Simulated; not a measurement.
## CaCd (Pm-3m): the cell at rest

Task: relax CaCd (Pm-3m) tightly.

Main program and level: unnamed code; DFT PBEsol, scalar-relativistic, plane waves, PAW; PAW set soft_1.

Most raw output is cut from this account.

## 1. Set-up

Symmetry: Pm-3m, No. 221, cubic system. Conventional cell: a = 3.809 Å, b = 3.809 Å, c = 3.809 Å, α = 90.00°, β = 90.00°, γ = 90.00°. Nearest to Ca lie 8 Cd at 3.30 Å. Cd has 8 Ca at 3.30 Å nearest. Farther neighbours are not listed.

Coordinates:

```cif
data_structure
_symmetry_space_group_name_H-M 'P 1'
_symmetry_Int_Tables_number 1
_cell_length_a 3.8093
_cell_length_b 3.8093
_cell_length_c 3.8093
_cell_angle_alpha 90.000
_cell_angle_beta 90.000
_cell_angle_gamma 90.000
_cell_volume 55.27
loop_
_atom_site_label
_atom_site_type_symbol
_atom_site_fract_x
_atom_site_fract_y
_atom_site_fract_z
_atom_site_occupancy
Ca1 Ca 0.00000 0.00000 0.00000 1
Cd2 Cd 0.50000 0.50000 0.50000 1
```

## 2. A coarse first look

A quick single point on a coarse mesh tells whether the cell has a gap and how far it is from rest, which sets the k mesh and smearing that follow.

Contents of input.yaml:

```yaml
crystal:
  lattice:
    - [3.80926031, 0.0, 0.0]
    - [0.0, 3.80926031, 0.0]
    - [0.0, 0.0, 3.80926031]
  atoms:
    - { symbol: Ca, position: [0.0, 0.0, 0.0] }
    - { symbol: Cd, position: [0.5, 0.5, 0.5] }
kpoints:
  mp_grid: { grid: [6, 6, 6] }
hamiltonian:
  xc: pbesol
  pseudopotentials: { kind: paw, paw: { folder: soft_1 }, xc_functional: pbe }
scf:
  occupations: { method: gaussian, width: 0.1 }
output:
  forces: true
  stress: true
  eigenvalues: true
```

Run with:

```console
> dft run input.yaml --threads 4 --pin off --max-ram 10240MiB --backend cpu --events-out ev --progress --plain --runs-dir out
```

Run time: 0.48 s. Hardware: 4 threads of Arm Neoverse V2, shared host; peak memory 0.3 GiB; 1.4 s of CPU time.

Numbers from this step:

| Item | Value |
| --- | --- |
| pressure | -0.6485 GPa |
| volume per atom | 27.64 Å³ |
| gap on the k-mesh | 0 eV |

The coarse mesh shows no gap and a pressure of -0.6 GPa.

## 3. Relaxation

Harmonic phonons are second derivatives at a point where the forces vanish, and they are wanted at zero stress, so atoms and cell are relaxed first.

Edit input.yaml of step 2 so:

```diff
@@ -9,3 +9,3 @@
 kpoints:
-  mp_grid: { grid: [6, 6, 6] }
+  mp_grid: { grid: [12, 12, 12] }
 hamiltonian:
@@ -19 +19,6 @@
   eigenvalues: true
+relax:
+  adjacent_minimum: "off"
+  f_tol: 0.005
+  max_steps: 80
+  cell: { stress_tol: 0.05 }
```

Wall time 4.4 s (4 threads); peak memory 0.4 GiB.

The steps of the relaxation:

```csv
step,energy less that of the first step (eV),largest force component (eV/Å),pressure (GPa),volume (Å³)
1,0.0000,0.0000,-1.03,55.27
2,-0.0054,0.0000,-0.23,53.94
3,-0.0057,0.0000,0.01,53.57
4*,-0.0056,0.0000,0.01,53.57
```

Relaxation steps marked * repeat the geometry before them on a plane-wave basis chosen anew for their cell, so energy and pressure can jump there.

The run keeps the 48 symmetry operations that it works with, so distortions that break them were not tested.

```csv
"conventional cell, symmetrised",before,after,change
a (Å),3.809,3.770,-1.0 %
b (Å),3.809,3.770,-1.0 %
c (Å),3.809,3.770,-1.0 %
volume (Å³/atom),27.64,26.78,-3.1 %
```

Final coordinates:

```xyz
2
Lattice="3.7696 0.0000 0.0000 0.0000 3.7696 0.0000 0.0000 0.0000 3.7696" Properties=species:S:1:pos:R:3 pbc="T T T"
Ca    0.0000    0.0000    0.0000
Cd    1.8848    1.8848    1.8848
```

This step gave:

```yaml
pressure: 0.01354 GPa
volume_per_atom: 26.78 Å³
```

In this step the volume went from 27.64 to 26.78 Å³/atom.

## 4. Tight relaxation

Phonons need a cell at rest on their own settings, so the relaxation is repeated with tight tolerances on forces and stress, using the mesh and the filling of the phonon run that follows.

input.yaml, the sections that differ from step 3:

```yaml
crystal:
  lattice:
    - [3.7695974723, 0.0, 0.0]
    - [0.0, 3.7695974723, 0.0]
    - [0.0, 0.0, 3.7695974723]
  atoms:
    - { symbol: Ca, position: [0.0, 0.0, 0.0] }
    - { symbol: Cd, position: [0.5, 0.5, 0.5] }
scf:
  occupations: { method: methfessel_paxton, width: 0.2 }
relax:
  adjacent_minimum: "off"
  f_tol: 0.001
  max_steps: 60
  cell: { stress_tol: 0.01 }
# kpoints, hamiltonian, output: as in step 3
```

Run time: 2.5 s. Hardware: 4 threads; peak memory 0.39 GiB.

Little changed from the start: no atom moved by 0.005 Å and no cell edge by 0.1 %.

Numbers from this step:

* pressure: 0.003930 GPa

The forces vanish by symmetry and the pressure is 0.004 GPa, within the tolerances set. The cell now holds 26.78 Å³/atom.

## 5. Outcome

* space group after relaxation (within 0.01 Å): Pm-3m
* lattice constant a: 3.770 Å
* lattice constant b: 3.770 Å
* lattice constant c: 3.770 Å
* volume per atom: 26.8 Å³

**Reading.** The forces vanish by symmetry and the pressure is 0.004 GPa, within the tolerances set. The cell now holds 26.78 Å³/atom. The relaxation keeps the symmetry of its start, so it says nothing on stability against lower symmetry. The PAW files were made for PBE and serve the other functionals too.

[Logs are printed without paths, hosts, clocks, repeated set-up lines and the standing remarks that a program may print on its own settings, such as how far it seeks lower states.]

[Hosts, paths, dates, database ids (printed as entryN), source tags and the programs' standing remarks are cut or masked in the printed files.]
